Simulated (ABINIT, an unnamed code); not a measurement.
# GeS (Pnma): G0W0 with ABINIT, start to end, part 2 of 3

Aim: the G0W0 gap of GeS (Pnma) on PBE, step by step.

ABINIT 10.8.3; PBE and many-body steps on it, plane waves. Known limits of the many-body steps: not at the basis limit; no spin-orbit coupling; coarse k mesh.

So far. Step 2 (Ground state): The gap is direct, at Γ.

**3. Bands along the symmetry lines**

Level of this step: DFT, PBE, plane waves, norm-conserving pseudopotentials (ABINIT).

Levels along a band path, at the cheap level, show where the edges lie and whether the meshes to come will hold them.

Contents of run.abi:

```
acell 3*1.0 Angstrom
rprim 
  10.481000000000 0.000000000000 0.000000000000
  0.000000000000 3.646000000000 0.000000000000
  0.000000000000 0.000000000000 4.299000000000
ntypat 2
znucl 32 16
natom 8
typat 1 1 1 1 2 2 2 2
xred 
  0.122100000000 0.250000000000 0.127700000000
  0.377900000000 0.750000000000 0.627700000000
  0.622100000000 0.250000000000 0.372300000000
  0.877900000000 0.750000000000 0.872300000000
  0.849500000000 0.250000000000 0.502300000000
  0.650500000000 0.750000000000 0.002300000000
  0.349500000000 0.250000000000 0.997700000000
  0.150500000000 0.750000000000 0.497700000000
pp_dirpath "pseudos"
pseudos "Ge.upf, S.upf"
ecut 56
iscf -2
irdden 1
kptopt 0
nkpt 52
kpt 
  0.00000000 0.00000000 0.00000000
  0.12500000 0.00000000 0.00000000
  0.25000000 0.00000000 0.00000000
  0.37500000 0.00000000 0.00000000
  0.50000000 0.00000000 0.00000000
  0.50000000 0.12500000 0.00000000
  0.50000000 0.25000000 0.00000000
  0.50000000 0.37500000 0.00000000
  0.50000000 0.50000000 0.00000000
  0.37500000 0.50000000 0.00000000
  0.25000000 0.50000000 0.00000000
  0.12500000 0.50000000 0.00000000
  0.00000000 0.50000000 0.00000000
  0.00000000 0.37500000 0.00000000
  0.00000000 0.25000000 0.00000000
  0.00000000 0.12500000 0.00000000
  0.00000000 0.00000000 0.00000000
  0.00000000 0.00000000 0.12500000
  0.00000000 0.00000000 0.25000000
  0.00000000 0.00000000 0.37500000
  0.00000000 0.00000000 0.50000000
  0.12500000 0.00000000 0.50000000
  0.25000000 0.00000000 0.50000000
  0.37500000 0.00000000 0.50000000
  0.50000000 0.00000000 0.50000000
  0.50000000 0.12500000 0.50000000
  0.50000000 0.25000000 0.50000000
  0.50000000 0.37500000 0.50000000
  0.50000000 0.50000000 0.50000000
  0.37500000 0.50000000 0.50000000
  0.25000000 0.50000000 0.50000000
  0.12500000 0.50000000 0.50000000
  0.00000000 0.50000000 0.50000000
  0.00000000 0.37500000 0.50000000
  0.00000000 0.25000000 0.50000000
  0.00000000 0.12500000 0.50000000
  0.00000000 0.00000000 0.50000000
  0.50000000 0.00000000 0.00000000
  0.50000000 0.00000000 0.12500000
  0.50000000 0.00000000 0.25000000
  0.50000000 0.00000000 0.37500000
  0.50000000 0.00000000 0.50000000
  0.00000000 0.50000000 0.00000000
  0.00000000 0.50000000 0.12500000
  0.00000000 0.50000000 0.25000000
  0.00000000 0.50000000 0.37500000
  0.00000000 0.50000000 0.50000000
  0.50000000 0.50000000 0.00000000
  0.50000000 0.50000000 0.12500000
  0.50000000 0.50000000 0.25000000
  0.50000000 0.50000000 0.37500000
  0.50000000 0.50000000 0.50000000
istwfk *1
nband 63
nbdbuf 2
tolwfr 1e-08
nstep 40
prtwf 0
prtvol 0
indata_prefix "in"
outdata_prefix "out"
tmpdata_prefix "tmp"
```

The run is started by

```bash
OMP_NUM_THREADS=1 mpirun -n 8 abinit run.abi > log
```

Numbers of over 12 decimals in the logs are rounded to 6 here.

Output:

```text
.Version 10.8.3 of ABINIT. v10.8.2 released Aug 2026.

 Symmetries : space group Pn m a (# 62); Bravais oP (primitive ortho.)
[... echo of the input left out ...]
== DATASET  1 ==================================================================
-   mpi_nproc: 8, omp_nthreads: 1 (-1 if OMP is not activated)

--- !DatasetInfo
iteration_state: {dtset: 1, }
dimensions: {natom: 8, nkpt: 52, mband: 63, nsppol: 1, nspinor: 1, nspden: 1, mpw: 22250, }
cutoff_energies: {ecut:  56.0, pawecutdg:  -1.0, }
electrons: {nelect:   1.12000000E+02, charge:   0.00000000E+00, occopt:   1.00000000E+00, tsmear:   1.00000000E-02, }

 Real(R)+Recip(G) space primitive vectors, cartesian coordinates (Bohr,Bohr^-1):
 R(1)= 19.8062195  0.0000000  0.0000000  G(1)=  0.0504892  0.0000000  0.0000000
 R(2)=  0.0000000  6.8899415  0.0000000  G(2)=  0.0000000  0.1451391  0.0000000
 R(3)=  0.0000000  0.0000000  8.1239326  G(3)=  0.0000000  0.0000000  0.1230931
 Unit cell volume ucvol=  1.1086218E+03 bohr^3
 Angles (23,13,12)=  9.00000000E+01  9.00000000E+01  9.00000000E+01 degrees

 getcut: wavevector=  0.0000  0.0000  0.0000  ngfft= 135  48  60
         ecut(hartree)=     56.000   => boxcut(ratio)=   2.00837

--- Pseudopotential description ------------------------------------------------
- Ge Generated using ONCVPSP code by D. R. Hamann
- 32.00000  22.00000  171031                  znucl, zion, pspdat
12 -101130 2 -1 1560                          pspcod,pspxc,lmax,lloc,mmax
     nproj     2     2     2
  pspatm : epsatm=   22.66992952
         --- l  ekb(1:nproj) -->
             0    4.432229   -1.788817
             1   -6.573700   -1.731423
             2  -11.325254   -4.034754
 pspatm: atomic psp has been read  and splines computed

- S Generated using ONCVPSP code by D. R. Hamann
- 16.00000   6.00000  220131                  znucl, zion, pspdat
12 -101130 2 -1 1148                          pspcod,pspxc,lmax,lloc,mmax
     nproj     2     2     2
  pspatm : epsatm=    9.04179067
         --- l  ekb(1:nproj) -->
[...]
pspatm: atomic psp has been read  and splines computed

--------------------------------------------------------------------------------

================================================================================
 prteigrs : about to open file out_EIG
 Non-SCF case, kpt    1 (  0.00000  0.00000  0.00000), residuals and eigenvalues=
  3.60E-09  3.95E-09  2.68E-09  2.77E-09  4.95E-09  4.25E-09  2.07E-09  5.59E-09
  9.75E-09  3.83E-09  4.63E-09  5.93E-09  6.23E-09  5.77E-09  5.40E-09  2.24E-09
  3.52E-09  3.13E-09  8.20E-09  7.42E-09  4.40E-09  6.19E-09  4.24E-09  8.38E-09
[...]
4.06E-09  6.71E-09  3.85E-09  4.17E-09  8.71E-09  6.00E-09  1.69E-07
 -5.8106E+00 -5.8106E+00 -5.8106E+00 -5.8106E+00 -3.8685E+00 -3.8685E+00
 -3.8685E+00 -3.8685E+00 -3.8682E+00 -3.8682E+00 -3.8682E+00 -3.8682E+00
[...]
--- !ResultsGS
iteration_state: {dtset: 1, }
comment   : Summary of ground state results
lattice_vectors:
- [ 19.8062195,   0.0000000,   0.0000000, ]
- [  0.0000000,   6.8899415,   0.0000000, ]
- [  0.0000000,   0.0000000,   8.1239326, ]
lattice_lengths: [  19.80622,    6.88994,    8.12393, ]
lattice_angles: [ 90.000,  90.000,  90.000, ] # degrees, (23, 13, 12)
lattice_volume:   1.1086218E+03
convergence: {deltae:  0.000E+00, res2:  0.000E+00, residm:  9.999E-09, diffor:  0.000E+00, }
etotal    :  -1.16267122E+03
entropy   :   0.00000000E+00
fermie    :   1.99365865E-01
cartesian_stress_tensor: null
pressure_GPa: null
xred      :
- [  1.2210E-01,   2.5000E-01,   1.2770E-01, Ge]
- [  3.7790E-01,   7.5000E-01,   6.2770E-01, Ge]
- [  6.2210E-01,   2.5000E-01,   3.7230E-01, Ge]
- [  8.7790E-01,   7.5000E-01,   8.7230E-01, Ge]
- [  8.4950E-01,   2.5000E-01,   5.0230E-01,  S]
- [  6.5050E-01,   7.5000E-01,   2.3000E-03,  S]
- [  3.4950E-01,   2.5000E-01,   9.9770E-01,  S]
- [  1.5050E-01,   7.5000E-01,   4.9770E-01,  S]
cartesian_forces: null
force_length_stats: {min: null, max: null, mean: null, }

 Integrated electronic density in atomic spheres:
 ------------------------------------------------
 Atom  Sphere_radius  Integrated_density
[...]
================================================================================

 ----iterations are completed or convergence reached----

 Mean square residual over all n,k,spin=   54.494E-10; max=  99.994E-10
 reduced coordinates (array xred) for    8 atoms
[...]
0.349500000000      0.250000000000      0.997700000000
       0.150500000000      0.750000000000      0.497700000000

 cartesian coordinates (angstrom) at end:
    1      1.279730     0.911500     0.548982
    2      3.960770     2.734500     2.698482
    3      6.520230     0.911500     1.600518
[...]
7      3.663110     0.911500     4.289112
    8      1.577390     2.734500     2.139612
 length scales=  1.889726125908  1.889726125908  1.889726125908 bohr
              =  1.000000000000  1.000000000000  1.000000000000 angstroms
 prteigrs : about to open file out_EIG
 Eigenvalues (hartree) for nkpt=  52  k points:
 kpt#   1, nband= 63, wtk=  1.00000, kpt=  0.0000  0.0000  0.0000 (reduced coord)
[...]
kpt#   2, nband= 63, wtk=  1.00000, kpt=  0.1250  0.0000  0.0000 (reduced coord)
[...]
kpt#   3, nband= 63, wtk=  1.00000, kpt=  0.2500  0.0000  0.0000 (reduced coord)
[...]
kpt#  51, nband= 63, wtk=  1.00000, kpt=  0.5000  0.5000  0.3750 (reduced coord)
[...]
0.30745    0.30745    0.30745    0.30745    0.35811    0.35811    0.35811
 kpt#  52, nband= 63, wtk=  1.00000, kpt=  0.5000  0.5000  0.5000 (reduced coord)
[...]
-0.09516   -0.09516   -0.09516   -0.09516    0.02453    0.02453    0.02453    0.02453
   0.04652    0.04652    0.04652    0.04652    0.14662    0.14662    0.14662    0.14662
   0.30395    0.30395    0.30395    0.30395    0.37868    0.37868    0.37868

== END DATASET(S) ==============================================================
================================================================================

 -outvars: echo values of variables after computation  --------
            nband          63
             nkpt          52
          spgroup          62
 [... the other variables as echoed above ...]

 Calculation completed.
```

This step gave:

```yaml
gap: 1.130 eV
k_of_the_valence_top: 0, 0, 0
k_of_the_conduction_bottom: 0, 0, 0
least_direct_gap: 1.130 eV
```

The gap is 1.130 eV, as in the run before at this level.

Electronic bands along the path, in eV, zero at the top of the highest filled band:

```tsv
point	band 53	band 54	band 55	band 56	band 57	band 58	band 59	band 60
Γ	-1.66	-0.85	-0.84	0.00	1.13	2.58	2.79	3.06
halfway	-1.73	-1.43	-0.68	-0.09	1.78	2.48	2.63	2.94
X	-1.90	-1.90	-0.36	-0.36	2.42	2.42	2.63	2.63
halfway	-1.72	-1.72	-0.44	-0.44	1.87	1.87	2.94	2.94
S	-1.48	-1.48	-1.48	-1.48	1.84	1.84	1.84	1.84
halfway	-1.48	-1.48	-1.29	-1.29	1.68	1.68	1.72	1.72
Y	-1.45	-1.45	-1.11	-1.11	1.56	1.56	1.60	1.60
halfway	-1.86	-0.80	-0.59	-0.34	1.55	1.59	2.36	2.99
Γ	-1.66	-0.85	-0.84	0.00	1.13	2.58	2.79	3.06
halfway	-1.62	-1.04	-0.26	-0.08	1.53	1.90	2.46	2.80
Z	-0.95	-0.95	-0.18	-0.18	1.74	1.74	2.61	2.61
halfway	-0.81	-0.81	-0.20	-0.20	1.72	1.72	2.52	2.52
U	-0.73	-0.73	-0.21	-0.21	1.72	1.72	2.47	2.47
halfway	-1.48	-1.48	-1.16	-1.16	3.00	3.00	3.67	3.67
R	-1.44	-1.44	-1.44	-1.44	2.85	2.85	2.85	2.85
halfway	-1.87	-1.87	-1.32	-1.32	2.94	2.94	3.13	3.13
T	-2.17	-2.17	-1.38	-1.38	3.16	3.16	3.33	3.33
halfway	-1.51	-1.51	-0.67	-0.67	2.08	2.08	3.59	3.59
Z	-0.95	-0.95	-0.18	-0.18	1.74	1.74	2.61	2.61
jump to X	-1.90	-1.90	-0.36	-0.36	2.42	2.42	2.63	2.63
halfway	-1.17	-1.17	-0.62	-0.62	2.25	2.25	2.69	2.69
U	-0.73	-0.73	-0.21	-0.21	1.72	1.72	2.47	2.47
jump to Y	-1.45	-1.45	-1.11	-1.11	1.56	1.56	1.60	1.60
halfway	-2.10	-2.10	-0.89	-0.89	1.71	1.71	3.12	3.12
T	-2.17	-2.17	-1.38	-1.38	3.16	3.16	3.33	3.33
jump to S	-1.48	-1.48	-1.48	-1.48	1.84	1.84	1.84	1.84
```

**4. Empty states on the mesh, 1×4×4 mesh, 211 bands**

The sums over transitions need many empty states on a uniform mesh; this step solves for them.

Contents of run.abi:

```
acell 3*1.0 Angstrom
rprim 
  10.481000000000 0.000000000000 0.000000000000
  0.000000000000 3.646000000000 0.000000000000
  0.000000000000 0.000000000000 4.299000000000
ntypat 2
znucl 32 16
natom 8
typat 1 1 1 1 2 2 2 2
xred 
  0.122100000000 0.250000000000 0.127700000000
  0.377900000000 0.750000000000 0.627700000000
  0.622100000000 0.250000000000 0.372300000000
  0.877900000000 0.750000000000 0.872300000000
  0.849500000000 0.250000000000 0.502300000000
  0.650500000000 0.750000000000 0.002300000000
  0.349500000000 0.250000000000 0.997700000000
  0.150500000000 0.750000000000 0.497700000000
pp_dirpath "pseudos"
pseudos "Ge.upf, S.upf"
ecut 56
ngkpt 1 4 4
nshiftk 1
shiftk 0 0 0
kptopt 1
chksymbreak 0
iscf -2
irdden 1
istwfk *1
nband 211
nbdbuf 18
tolwfr 1e-09
nstep 60
prtvol 0
indata_prefix "in"
outdata_prefix "out"
tmpdata_prefix "tmp"
```

Output:

```text
.Version 10.8.3 of ABINIT. v10.8.2 released Aug 2026.

 Symmetries : space group Pn m a (# 62); Bravais oP (primitive ortho.)
[... echo of the input left out ...]
== DATASET  1 ==================================================================
-   mpi_nproc: 8, omp_nthreads: 1 (-1 if OMP is not activated)
-    --> not optimal distribution: autoparal keyword recommended in input file <--

--- !DatasetInfo
iteration_state: {dtset: 1, }
dimensions: {natom: 8, nkpt: 9, mband: 211, nsppol: 1, nspinor: 1, nspden: 1, mpw: 22228, }
cutoff_energies: {ecut:  56.0, pawecutdg:  -1.0, }
electrons: {nelect:   1.12000000E+02, charge:   0.00000000E+00, occopt:   1.00000000E+00, tsmear:   1.00000000E-02, }

 Real(R)+Recip(G) space primitive vectors, cartesian coordinates (Bohr,Bohr^-1):
 R(1)= 19.8062195  0.0000000  0.0000000  G(1)=  0.0504892  0.0000000  0.0000000
 R(2)=  0.0000000  6.8899415  0.0000000  G(2)=  0.0000000  0.1451391  0.0000000
 R(3)=  0.0000000  0.0000000  8.1239326  G(3)=  0.0000000  0.0000000  0.1230931
 Unit cell volume ucvol=  1.1086218E+03 bohr^3
 Angles (23,13,12)=  9.00000000E+01  9.00000000E+01  9.00000000E+01 degrees

 getcut: wavevector=  0.0000  0.0000  0.0000  ngfft= 135  48  60
         ecut(hartree)=     56.000   => boxcut(ratio)=   2.00837

--- Pseudopotential description ------------------------------------------------
- Ge Generated using ONCVPSP code by D. R. Hamann
- 32.00000  22.00000  171031                  znucl, zion, pspdat
12 -101130 2 -1 1560                          pspcod,pspxc,lmax,lloc,mmax
     nproj     2     2     2
  pspatm : epsatm=   22.66992952
         --- l  ekb(1:nproj) -->
             0    4.432229   -1.788817
             1   -6.573700   -1.731423
             2  -11.325254   -4.034754
 pspatm: atomic psp has been read  and splines computed

- S Generated using ONCVPSP code by D. R. Hamann
- 16.00000   6.00000  220131                  znucl, zion, pspdat
12 -101130 2 -1 1148                          pspcod,pspxc,lmax,lloc,mmax
     nproj     2     2     2
  pspatm : epsatm=    9.04179067
         --- l  ekb(1:nproj) -->
[...]
pspatm: atomic psp has been read  and splines computed

--------------------------------------------------------------------------------

================================================================================
 prteigrs : about to open file out_EIG
 Non-SCF case, kpt    1 (  0.00000  0.00000  0.00000), residuals and eigenvalues=
  3.74E-10  3.39E-10  3.69E-10  3.85E-10  1.39E-10  1.33E-10  1.54E-10  1.33E-10
  1.46E-10  1.53E-10  8.05E-10  1.31E-10  1.54E-10  8.84E-10  1.74E-10  9.60E-10
  2.39E-10  2.14E-10  3.56E-10  2.05E-10  2.35E-10  5.51E-10  7.40E-10  8.51E-10
[...]
-5.8106E+00 -5.8106E+00 -5.8106E+00 -5.8106E+00 -3.8685E+00 -3.8685E+00
 -3.8685E+00 -3.8685E+00 -3.8682E+00 -3.8682E+00 -3.8682E+00 -3.8682E+00
 -3.8665E+00 -3.8665E+00 -3.8665E+00 -3.8665E+00 -6.9849E-01 -6.9837E-01
[...]
1.8226E+00  1.8233E+00  1.8403E+00  1.8457E+00  1.8468E+00  1.8704E+00
  1.8710E+00  1.8721E+00  1.8788E+00  1.8925E+00  1.8959E+00  1.8998E+00
  1.9071E+00
 prteigrs : prtvol=0 or 1, do not print more k-points.

--- !ResultsGS
iteration_state: {dtset: 1, }
comment   : Summary of ground state results
lattice_vectors:
- [ 19.8062195,   0.0000000,   0.0000000, ]
- [  0.0000000,   6.8899415,   0.0000000, ]
- [  0.0000000,   0.0000000,   8.1239326, ]
lattice_lengths: [  19.80622,    6.88994,    8.12393, ]
lattice_angles: [ 90.000,  90.000,  90.000, ] # degrees, (23, 13, 12)
lattice_volume:   1.1086218E+03
convergence: {deltae:  0.000E+00, res2:  0.000E+00, residm:  9.970E-10, diffor:  0.000E+00, }
etotal    :  -1.16267122E+03
entropy   :   0.00000000E+00
fermie    :   1.99365865E-01
cartesian_stress_tensor: null
pressure_GPa: null
xred      :
- [  1.2210E-01,   2.5000E-01,   1.2770E-01, Ge]
- [  3.7790E-01,   7.5000E-01,   6.2770E-01, Ge]
- [  6.2210E-01,   2.5000E-01,   3.7230E-01, Ge]
- [  8.7790E-01,   7.5000E-01,   8.7230E-01, Ge]
- [  8.4950E-01,   2.5000E-01,   5.0230E-01,  S]
- [  6.5050E-01,   7.5000E-01,   2.3000E-03,  S]
- [  3.4950E-01,   2.5000E-01,   9.9770E-01,  S]
- [  1.5050E-01,   7.5000E-01,   4.9770E-01,  S]
cartesian_forces: null
force_length_stats: {min: null, max: null, mean: null, }

 Integrated electronic density in atomic spheres:
 ------------------------------------------------
 Atom  Sphere_radius  Integrated_density
[...]
================================================================================

 ----iterations are completed or convergence reached----

 Mean square residual over all n,k,spin=   48.757E-11; max=  99.702E-11
 reduced coordinates (array xred) for    8 atoms
[...]
0.150500000000      0.750000000000      0.497700000000

 cartesian coordinates (angstrom) at end:
    1      1.279730     0.911500     0.548982
    2      3.960770     2.734500     2.698482
    3      6.520230     0.911500     1.600518
[...]
7      3.663110     0.911500     4.289112
    8      1.577390     2.734500     2.139612
 length scales=  1.889726125908  1.889726125908  1.889726125908 bohr
              =  1.000000000000  1.000000000000  1.000000000000 angstroms
 prteigrs : about to open file out_EIG
 Eigenvalues (hartree) for nkpt=   9  k points:
 kpt#   1, nband=211, wtk=  0.06250, kpt=  0.0000  0.0000  0.0000 (reduced coord)
[...]
1.79428    1.79914    1.79979    1.80036    1.80440    1.82076    1.82263    1.82327
   1.84029    1.84566    1.84685    1.87044    1.87096    1.87212    1.87881    1.89247
   1.89590    1.89982    1.90714
 prteigrs : prtvol=0 or 1, do not print more k-points.

== END DATASET(S) ==============================================================
================================================================================

 -outvars: echo values of variables after computation  --------
            nband         211
             nkpt           9
          spgroup          62
 [... the other variables as echoed above ...]

 Calculation completed.
```

Numbers from this step:

```
gap                                                           : 1.130 eV
k of the valence top                                          : 0, 0, 0
k of the conduction bottom                                    : 0, 0, 0
least direct gap                                              : 1.130 eV
k points computed                                             : 9
lowest point of the top converged band, above the valence top : 42.83 eV
```

On this mesh the gap is 1.130 eV.

(Continued in part 3 of 3.)

[Paths, hosts, dates, memory and timing lines, banners, echoed tables and standing remarks are left out of the program output.]

[Logs are printed without paths, hosts, clocks, repeated set-up lines and the standing remarks that a program may print on its own settings, such as how far it seeks lower states.]

[Runs of the session that timed out or met a known fault of the program may be left out.]

[Hosts, paths, dates, database ids (printed as entryN), source tags and the programs' standing remarks are cut or masked in the printed files.]

[G0W0 gaps are taken among the corrected bands and points alone; a level outside them can change the order at an edge.]

[Where the unnamed code stands beside ABINIT at settings called matched, ABINIT's density can come from a denser mesh and the files from another edition; pairs whose starting gaps differed by over 0.03 eV were left out, so agreement reads better than it is.]
